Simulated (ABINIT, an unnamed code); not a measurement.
# Quasiparticle gap of BaO (Fm-3m) in ABINIT, part 2 of 3

Wanted: ground state, empty states, screening and self-energy for BaO (Fm-3m).

ABINIT 10.8.3; PBE and many-body steps on it, plane waves. Known limits of the many-body steps: not at the basis limit; no spin-orbit coupling.

So far. Step 2 (Ground state): The gap is direct, at (0.500, 0.500, 0.000).

The database entry behind the starting cell differs from later determinations by our own check (about 0.7 % short), so it need not match the best structure at ambient conditions.

### 3. Bands along the symmetry lines

Level of this step: DFT, PBE, plane waves, norm-conserving pseudopotentials (ABINIT).

The cheap functional maps the bands first; the places of the edges decide which points the dearer methods must see.

run.abi

```
acell 3*1.0 Angstrom
rprim 
  -0.000000000000 2.750000000000 2.750000000000
  2.750000000000 -0.000000000000 2.750000000000
  2.750000000000 2.750000000000 -0.000000000000
ntypat 2
znucl 56 8
natom 2
typat 1 2
xred 
  0.000000000000 0.000000000000 0.000000000000
  0.500000000000 0.500000000000 0.500000000000
pp_dirpath "pseudos"
pseudos "Ba.upf, O.upf"
ecut 36
iscf -2
irdden 1
kptopt 0
nkpt 50
kpt 
  0.00000000 0.00000000 0.00000000
  0.06250000 0.00000000 0.06250000
  0.12500000 0.00000000 0.12500000
  0.18750000 0.00000000 0.18750000
  0.25000000 0.00000000 0.25000000
  0.31250000 0.00000000 0.31250000
  0.37500000 0.00000000 0.37500000
  0.43750000 0.00000000 0.43750000
  0.50000000 0.00000000 0.50000000
  0.51562500 0.03125000 0.51562500
  0.53125000 0.06250000 0.53125000
  0.54687500 0.09375000 0.54687500
  0.56250000 0.12500000 0.56250000
  0.57812500 0.15625000 0.57812500
  0.59375000 0.18750000 0.59375000
  0.60937500 0.21875000 0.60937500
  0.62500000 0.25000000 0.62500000
  0.37500000 0.37500000 0.75000000
  0.32812500 0.32812500 0.65625000
  0.28125000 0.28125000 0.56250000
  0.23437500 0.23437500 0.46875000
  0.18750000 0.18750000 0.37500000
  0.14062500 0.14062500 0.28125000
  0.09375000 0.09375000 0.18750000
  0.04687500 0.04687500 0.09375000
  0.00000000 0.00000000 0.00000000
  0.06250000 0.06250000 0.06250000
  0.12500000 0.12500000 0.12500000
  0.18750000 0.18750000 0.18750000
  0.25000000 0.25000000 0.25000000
  0.31250000 0.31250000 0.31250000
  0.37500000 0.37500000 0.37500000
  0.43750000 0.43750000 0.43750000
  0.50000000 0.50000000 0.50000000
  0.50000000 0.46875000 0.53125000
  0.50000000 0.43750000 0.56250000
  0.50000000 0.40625000 0.59375000
  0.50000000 0.37500000 0.62500000
  0.50000000 0.34375000 0.65625000
  0.50000000 0.31250000 0.68750000
  0.50000000 0.28125000 0.71875000
  0.50000000 0.25000000 0.75000000
  0.50000000 0.21875000 0.71875000
  0.50000000 0.18750000 0.68750000
  0.50000000 0.15625000 0.65625000
  0.50000000 0.12500000 0.62500000
  0.50000000 0.09375000 0.59375000
  0.50000000 0.06250000 0.56250000
  0.50000000 0.03125000 0.53125000
  0.50000000 0.00000000 0.50000000
istwfk *1
nband 15
nbdbuf 2
tolwfr 1e-08
nstep 40
prtwf 0
prtvol 0
indata_prefix "in"
outdata_prefix "out"
tmpdata_prefix "tmp"
```

Started as:

```
OMP_NUM_THREADS=1 mpirun -n 8 abinit run.abi > log
```

Numbers of over 12 decimals in the logs are rounded to 6 here.

Log:

```text
.Version 10.8.3 of ABINIT. v10.8.2 released Aug 2026.

 Symmetries : space group Fm -3 m (#225); Bravais cF (face-center cubic)
[... echo of the input left out ...]
== DATASET  1 ==================================================================
-   mpi_nproc: 8, omp_nthreads: 1 (-1 if OMP is not activated)

--- !DatasetInfo
iteration_state: {dtset: 1, }
dimensions: {natom: 2, nkpt: 50, mband: 15, nsppol: 1, nspinor: 1, nspden: 1, mpw: 2922, }
cutoff_energies: {ecut:  36.0, pawecutdg:  -1.0, }
electrons: {nelect:   1.60000000E+01, charge:   0.00000000E+00, occopt:   1.00000000E+00, tsmear:   1.00000000E-02, }

 Real(R)+Recip(G) space primitive vectors, cartesian coordinates (Bohr,Bohr^-1):
 R(1)=  0.0000000  5.1967468  5.1967468  G(1)= -0.0962140  0.0962140  0.0962140
 R(2)=  5.1967468  0.0000000  5.1967468  G(2)=  0.0962140 -0.0962140  0.0962140
 R(3)=  5.1967468  5.1967468  0.0000000  G(3)=  0.0962140  0.0962140 -0.0962140
 Unit cell volume ucvol=  2.8068854E+02 bohr^3
 Angles (23,13,12)=  6.00000000E+01  6.00000000E+01  6.00000000E+01 degrees

 getcut: wavevector=  0.0000  0.0000  0.0000  ngfft=  40  40  40
         ecut(hartree)=     36.000   => boxcut(ratio)=   2.01510

--- Pseudopotential description ------------------------------------------------
- Ba Generated using ONCVPSP code by D. R. Hamann
- 56.00000  10.00000  171031                  znucl, zion, pspdat
12 -101130 2 -1 1958                          pspcod,pspxc,lmax,lloc,mmax
     nproj     2     2     2
  pspatm : epsatm=   26.75150155
         --- l  ekb(1:nproj) -->
             0    6.667868    0.674319
             1    5.008801    0.408242
             2    2.532546    0.415477
 pspatm: atomic psp has been read  and splines computed

- O Generated using ONCVPSP code by D. R. Hamann
-  8.00000   6.00000  171031                  znucl, zion, pspdat
12 -101130 2 -1 936                           pspcod,pspxc,lmax,lloc,mmax
     nproj     2     2     1
  pspatm : epsatm=    6.19545534
         --- l  ekb(1:nproj) -->
[...]
2   -1.331955
 pspatm: atomic psp has been read  and splines computed

--------------------------------------------------------------------------------

================================================================================
 prteigrs : about to open file out_EIG
 Non-SCF case, kpt    1 (  0.00000  0.00000  0.00000), residuals and eigenvalues=
  3.12E-09  7.39E-09  1.46E-09  2.67E-09  2.17E-09  3.38E-09  4.21E-09  9.98E-09
  1.07E-09  4.78E-09  3.44E-09  7.26E-09  2.80E-09  2.11E-09  1.78E-09
 -7.3980E-01 -3.4032E-01 -1.6861E-01 -1.6861E-01 -1.6861E-01  1.9608E-01
  1.9608E-01  1.9608E-01  3.4664E-01  3.8498E-01  3.8498E-01  3.8498E-01
[...]
Non-SCF case, kpt    2 (  0.06250  0.00000  0.06250), residuals and eigenvalues=
  2.95E-09  1.83E-09  4.91E-09  2.98E-09  8.27E-09  3.44E-09  1.90E-09  1.87E-09
[...]
2.94E-09  5.54E-09  4.59E-09  3.88E-09  1.44E-09  1.26E-09  1.38E-09  2.90E-09
  5.30E-09  6.84E-09  8.82E-09  6.75E-09  1.56E-09  3.31E-09  3.21E-09
[...]
Non-SCF case, kpt   49 (  0.50000  0.03125  0.53125), residuals and eigenvalues=
[...]
Non-SCF case, kpt   50 (  0.50000  0.00000  0.50000), residuals and eigenvalues=
[...]
-7.2681E-01 -3.4765E-01 -2.2606E-01 -1.9131E-01 -1.9131E-01  2.0437E-01
  2.0437E-01  2.1221E-01  2.8345E-01  4.3583E-01  5.4353E-01  5.5809E-01
[...]
--- !ResultsGS
iteration_state: {dtset: 1, }
comment   : Summary of ground state results
lattice_vectors:
- [ -0.0000000,   5.1967468,   5.1967468, ]
- [  5.1967468,  -0.0000000,   5.1967468, ]
- [  5.1967468,   5.1967468,  -0.0000000, ]
lattice_lengths: [   7.34931,    7.34931,    7.34931, ]
lattice_angles: [ 60.000,  60.000,  60.000, ] # degrees, (23, 13, 12)
lattice_volume:   2.8068854E+02
convergence: {deltae:  0.000E+00, res2:  0.000E+00, residm:  9.981E-09, diffor:  0.000E+00, }
etotal    :  -4.47291027E+01
entropy   :   0.00000000E+00
fermie    :   2.12211073E-01
cartesian_stress_tensor: null
pressure_GPa: null
xred      :
- [  0.0000E+00,   0.0000E+00,   0.0000E+00, Ba]
- [  5.0000E-01,   5.0000E-01,   5.0000E-01,  O]
cartesian_forces: null
force_length_stats: {min: null, max: null, mean: null, }

 Integrated electronic density in atomic spheres:
 ------------------------------------------------
 Atom  Sphere_radius  Integrated_density
[...]
================================================================================

 ----iterations are completed or convergence reached----

 Mean square residual over all n,k,spin=   44.199E-10; max=  99.812E-10
 reduced coordinates (array xred) for    2 atoms
       0.000000000000      0.000000000000      0.000000000000
       0.500000000000      0.500000000000      0.500000000000

 cartesian coordinates (angstrom) at end:
    1      0.000000     0.000000     0.000000
    2      2.750000     2.750000     2.750000
 length scales=  1.889726125908  1.889726125908  1.889726125908 bohr
              =  1.000000000000  1.000000000000  1.000000000000 angstroms
 prteigrs : about to open file out_EIG
 Eigenvalues (hartree) for nkpt=  50  k points:
 kpt#   1, nband= 15, wtk=  1.00000, kpt=  0.0000  0.0000  0.0000 (reduced coord)
[...]
kpt#   2, nband= 15, wtk=  1.00000, kpt=  0.0625  0.0000  0.0625 (reduced coord)
[...]
kpt#   3, nband= 15, wtk=  1.00000, kpt=  0.1250  0.0000  0.1250 (reduced coord)
[...]
kpt#  49, nband= 15, wtk=  1.00000, kpt=  0.5000  0.0313  0.5313 (reduced coord)
  -0.72680   -0.34797   -0.22577   -0.19169   -0.19055    0.20248    0.20414    0.21202
   0.28536    0.43743    0.54227    0.54454    0.57541    0.59019    0.70604
 kpt#  50, nband= 15, wtk=  1.00000, kpt=  0.5000  0.0000  0.5000 (reduced coord)
  -0.72681   -0.34765   -0.22606   -0.19131   -0.19131    0.20437    0.20437    0.21221
   0.28345    0.43583    0.54353    0.55809    0.57537    0.57537    0.71422

== END DATASET(S) ==============================================================
================================================================================

 -outvars: echo values of variables after computation  --------
            nband          15
             nkpt          50
          spgroup         225
 [... the other variables as echoed above ...]

 Calculation completed.
```

Numbers from this step:

| Quantity | Value |
| --- | --- |
| gap | 1.939 eV |
| k of the valence top | 0.5, 0, 0.5 |
| k of the conduction bottom | 0.5, 0, 0.5 |
| least direct gap | 1.939 eV |

The gap is 1.939 eV, as in the run before at this level.

Electronic bands along the path, in eV, zero at the top of the highest filled band; v1 is the highest filled band, c1 the lowest empty one:

| point | v4 | v3 | v2 | v1 | c1 | c2 | c3 | c4 |
| --- | --- | --- | --- | --- | --- | --- | --- | --- |
| Γ | -10.36 | -0.44 | -0.44 | -0.44 | 3.66 | 4.70 | 4.70 | 4.70 |
| halfway | -10.65 | -1.42 | -0.41 | -0.41 | 2.95 | 5.34 | 6.95 | 6.95 |
| X | -10.98 | -0.21 | -0.21 | 0.00 | 1.94 | 6.08 | 9.02 | 9.41 |
| halfway | -10.93 | -0.46 | -0.39 | -0.04 | 2.34 | 6.41 | 7.98 | 9.22 |
| U | -10.81 | -0.99 | -0.81 | -0.16 | 3.39 | 6.59 | 7.12 | 8.67 |
| jump to K | -10.81 | -0.99 | -0.81 | -0.16 | 3.39 | 6.59 | 7.12 | 8.67 |
| halfway | -10.40 | -1.62 | -1.36 | -0.49 | 4.32 | 5.71 | 5.83 | 6.90 |
| Γ | -10.36 | -0.44 | -0.44 | -0.44 | 3.66 | 4.70 | 4.70 | 4.70 |
| halfway | -10.43 | -1.38 | -1.06 | -1.06 | 4.45 | 5.78 | 5.78 | 5.91 |
| L | -10.49 | -2.06 | -1.57 | -1.57 | 4.96 | 7.24 | 7.24 | 8.19 |
| halfway | -10.47 | -1.61 | -0.98 | -0.92 | 4.86 | 5.46 | 7.93 | 7.99 |
| W | -10.43 | -1.42 | -0.22 | -0.22 | 4.60 | 4.60 | 6.96 | 9.90 |
| halfway | -10.71 | -0.85 | -0.27 | -0.08 | 2.71 | 6.58 | 7.07 | 9.42 |
| X | -10.98 | -0.21 | -0.21 | 0.00 | 1.94 | 6.08 | 9.02 | 9.41 |

The electronic bands as a text plot (rows in eV, shown from -8.0 to 7.0 only):

```
    6.7 |+    ++       ++++   +++     ++     +++  +++     +++++
    6.1 |    +  +++++++       +++++         +++      +      +  ++
    5.5 |  ++ ++           +++  +++++      +          +    +
    4.8 |++  +              ++++   +++++++++ ++++++++++++++
    4.2 | +++              +    ++++++   ++++              +
    3.6 |++  +            +           +++                   +
    3.0 |     ++         +                                   +
    2.3 |       +++   +++                                     ++
    1.7 |          +++                                          +
    1.1 |
    0.4 |
   -0.2 |***********************   *****                *********
   -0.8 | ***   ***     ***     ******  *****         **     **
   -1.4 |    ***           ********         *****************
   -2.1 |                                      ******
   -2.7 |
   -3.3 |
   -3.9 |
   -4.6 |
   -5.2 |
   -5.8 |
   -6.4 |
   -7.1 |
   -7.7 |
         Γ           X  U|K            Γ         L        W     X
```

### 4. Empty states on the mesh, 6×6×6 mesh, 556 bands

The sums over transitions need many empty states on a uniform mesh; this step solves for them.

run.abi

```
acell 3*1.0 Angstrom
rprim 
  -0.000000000000 2.750000000000 2.750000000000
  2.750000000000 -0.000000000000 2.750000000000
  2.750000000000 2.750000000000 -0.000000000000
ntypat 2
znucl 56 8
natom 2
typat 1 2
xred 
  0.000000000000 0.000000000000 0.000000000000
  0.500000000000 0.500000000000 0.500000000000
pp_dirpath "pseudos"
pseudos "Ba.upf, O.upf"
ecut 36
ngkpt 6 6 6
nshiftk 1
shiftk 0 0 0
kptopt 1
chksymbreak 0
irdden 1
istwfk *1
nband 556
prtvol 0
optdriver 6
gwr_task "HDIAGO"
paral_kgb 0
occopt 1
indata_prefix "in"
outdata_prefix "out"
tmpdata_prefix "tmp"
```

Log:

```text
[banner, memory and clock lines left out]
.Version 10.8.3 of ABINIT. v10.8.2 released Aug 2026.

 Symmetries : space group Fm -3 m (#225); Bravais cF (face-center cubic)
[... echo of the input left out ...]
== DATASET  1 ==================================================================
-   mpi_nproc: 8, omp_nthreads: 1 (-1 if OMP is not activated)

--- !DatasetInfo
iteration_state: {dtset: 1, }
dimensions: {natom: 2, nkpt: 16, mband: 556, nsppol: 1, nspinor: 1, nspden: 1, mpw: 2914, }
cutoff_energies: {ecut:  36.0, pawecutdg:  -1.0, }
electrons: {nelect:   1.60000000E+01, charge:   0.00000000E+00, occopt:   1.00000000E+00, tsmear:   1.00000000E-02, }

.Using double precision arithmetic; gwpc =  8

- Reading GS density from: in_DEN

--- Pseudopotential description ------------------------------------------------
- Ba Generated using ONCVPSP code by D. R. Hamann
- 56.00000  10.00000  171031                  znucl, zion, pspdat
12 -101130 2 -1 1958                          pspcod,pspxc,lmax,lloc,mmax
     nproj     2     2     2
  pspatm : epsatm=   26.75150155
         --- l  ekb(1:nproj) -->
             0    6.667868    0.674319
             1    5.008801    0.408242
             2    2.532546    0.415477
 pspatm: atomic psp has been read  and splines computed

- O Generated using ONCVPSP code by D. R. Hamann
-  8.00000   6.00000  171031                  znucl, zion, pspdat
12 -101130 2 -1 936                           pspcod,pspxc,lmax,lloc,mmax
     nproj     2     2     1
  pspatm : epsatm=    6.19545534
         --- l  ekb(1:nproj) -->
             0    6.056735    0.824024
             1   -4.717130   -1.149271
             2   -1.331955
 pspatm: atomic psp has been read  and splines computed

   5.27151310E+02                                ecore*ucvol(ha*bohr**3)

 Total charge density [el/Bohr^3]
)     Maximum=    9.1694E-01  at reduced coord.    0.4500    0.5500    0.5500
)     Minimum=    4.0572E-04  at reduced coord.    0.0000    0.0000    0.0000
   Integrated=    1.6000E+01

 === KS gaps after direct diagonalization ===
 Direct band gap semiconductor
 Fundamental gap:     1.938 (eV)
   VBM:     5.775 (eV) at k: [ 5.0000E-01,  5.0000E-01,  0.0000E+00]
   CBM:     7.713 (eV) at k: [ 5.0000E-01,  5.0000E-01,  0.0000E+00]
 Direct gap:         1.938 (eV) at k: [ 5.0000E-01,  5.0000E-01,  0.0000E+00]

== END DATASET(S) ==============================================================

 -outvars: echo values of variables after computation  --------
           etotal      0.0000000000E+00
            nband         556
             nkpt          16
          spgroup         225
 [... the other variables as echoed above ...]

 Calculation completed.
```

This step gave:

* gap: 1.938 eV
* k of the valence top: 0.5, 0.5, 0
* k of the conduction bottom: 0.5, 0.5, 0
* least direct gap: 1.938 eV
* k points computed: 16
* lowest point of the top converged band, above the valence top: 304.5734 eV

On this mesh the gap is 1.938 eV.

### 5. Screening, 6×6×6 mesh, 548 bands, screening to 381 eV

The RPA dielectric matrix is built and inverted for each q.

This step: RPA screening on PBE, plane waves, norm-conserving pseudopotentials.

Edit run.abi of step 4 so:

```diff
@@ -20,10 +20,11 @@
 chksymbreak 0
-irdden 1
 istwfk *1
-nband 556
-prtvol 0
-optdriver 6
-gwr_task "HDIAGO"
-paral_kgb 0
 occopt 1
+irdwfk 1
+optdriver 3
+nband 548
+ecuteps 14
+inclvkb 2
+awtr 1
+symchi 1
 indata_prefix "in"
```

Log:

```text
.Version 10.8.3 of ABINIT. v10.8.2 released Aug 2026.

 Symmetries : space group Fm -3 m (#225); Bravais cF (face-center cubic)
[... echo of the input left out ...]
== DATASET  1 ==================================================================
-   mpi_nproc: 8, omp_nthreads: 1 (-1 if OMP is not activated)

--- !DatasetInfo
iteration_state: {dtset: 1, }
dimensions: {natom: 2, nkpt: 16, mband: 548, nsppol: 1, nspinor: 1, nspden: 1, mpw: 2914, }
cutoff_energies: {ecut:  36.0, pawecutdg:  -1.0, }
electrons: {nelect:   1.60000000E+01, charge:   0.00000000E+00, occopt:   1.00000000E+00, tsmear:   1.00000000E-02, }

 SCREENING: Calculation of the susceptibility and dielectric matrices

 Based on a program developped by R.W. Godby, V. Olevano, G. Onida, and L. Reining.
 Incorporated in ABINIT by V. Olevano, G.-M. Rignanese, and M. Torrent.
.Using double precision arithmetic ; gwpc =  8

[... cell and pseudopotentials left out ...]
--------------------------------------------------------------------------------

 ==== K-mesh for the wavefunctions ====
 Number of points in the irreducible wedge :    16
[... list of points left out ...]
 Together with 48 symmetry operations and time-reversal symmetry
 yields   216 points in the full Brillouin Zone.

 ==== Q-mesh for the screening function ====
 Number of points in the irreducible wedge :    16
[... list of points left out ...]
 Together with 48 symmetry operations and time-reversal symmetry
 yields   216 points in the full Brillouin Zone.

 setmesh: FFT mesh size selected  =    36x   36x   36
          total number of points  =        46656

 vcoul_init : cutoff-mode = AUXILIARY_FUNCTION
 q-points for optical limit:   1
     1)      0.000010    0.000020    0.000030

- screening: taking advantage of time-reversal symmetry
- Maximum band index for partially occupied states nbvw = 8
- Remaining bands to be divided among processors   nbcw = 540
- Number of bands treated by each node ~67

 Number of electrons calculated from density =   16.0000; Expected =   16.0000
 average of density, n =  0.057003
 r_s =    1.6119
 omega_plasma =   23.0305 [eV]

 calculating chi0 at frequencies [eV] :
  1    0.000000E+00    0.000000E+00
  2    0.000000E+00    2.303049E+01

--------------------------------------------------------------------------------
  q-point number  1        q = ( 0.000000, 0.000000, 0.000000) [r.l.u.]
--------------------------------------------------------------------------------
[... chi0 elements left out ...]
 For q-point:  0.000010 0.000020 0.000030
  dielectric constant =   4.0115
  dielectric constant without local fields =   4.4942

  Average fulfillment of the sum rule on Im[epsilon] for q-point    1 :    100.47  [%]
[... wings left out ...]
  q-point number  2        q = ( 0.166667, 0.000000, 0.000000) [r.l.u.]
--------------------------------------------------------------------------------
[... chi0 elements left out ...]
  Average fulfillment of the sum rule on Im[epsilon] for q-point    2 :    105.41  [%]

 [... 14 further q-points ...]
```

This step gave:

```
ε∞ with local fields, on this mesh, along the program's q direction : 4.011
the same without local fields                                       : 4.494
plasma frequency                                                    : 23.03 eV
plane waves in the screening matrix                                 : 725
```

Local fields lower ε∞ by 11 %.

(Part 2 of 3 ends here.)

[Paths, hosts, dates, memory and timing lines, banners, echoed tables and standing remarks are left out of the program output.]

[Logs are printed without paths, hosts, clocks, repeated set-up lines and the standing remarks that a program may print on its own settings, such as how far it seeks lower states.]

[Runs of the session that timed out or met a known fault of the program may be left out.]

[Hosts, paths, dates, database ids (printed as entryN), source tags and the programs' standing remarks are cut or masked in the printed files.]

[G0W0 gaps are taken among the corrected bands and points alone; a level outside them can change the order at an edge.]

[Where the unnamed code stands beside ABINIT at settings called matched, ABINIT's density can come from a denser mesh and the files from another edition; pairs whose starting gaps differed by over 0.03 eV were left out, so agreement reads better than it is.]
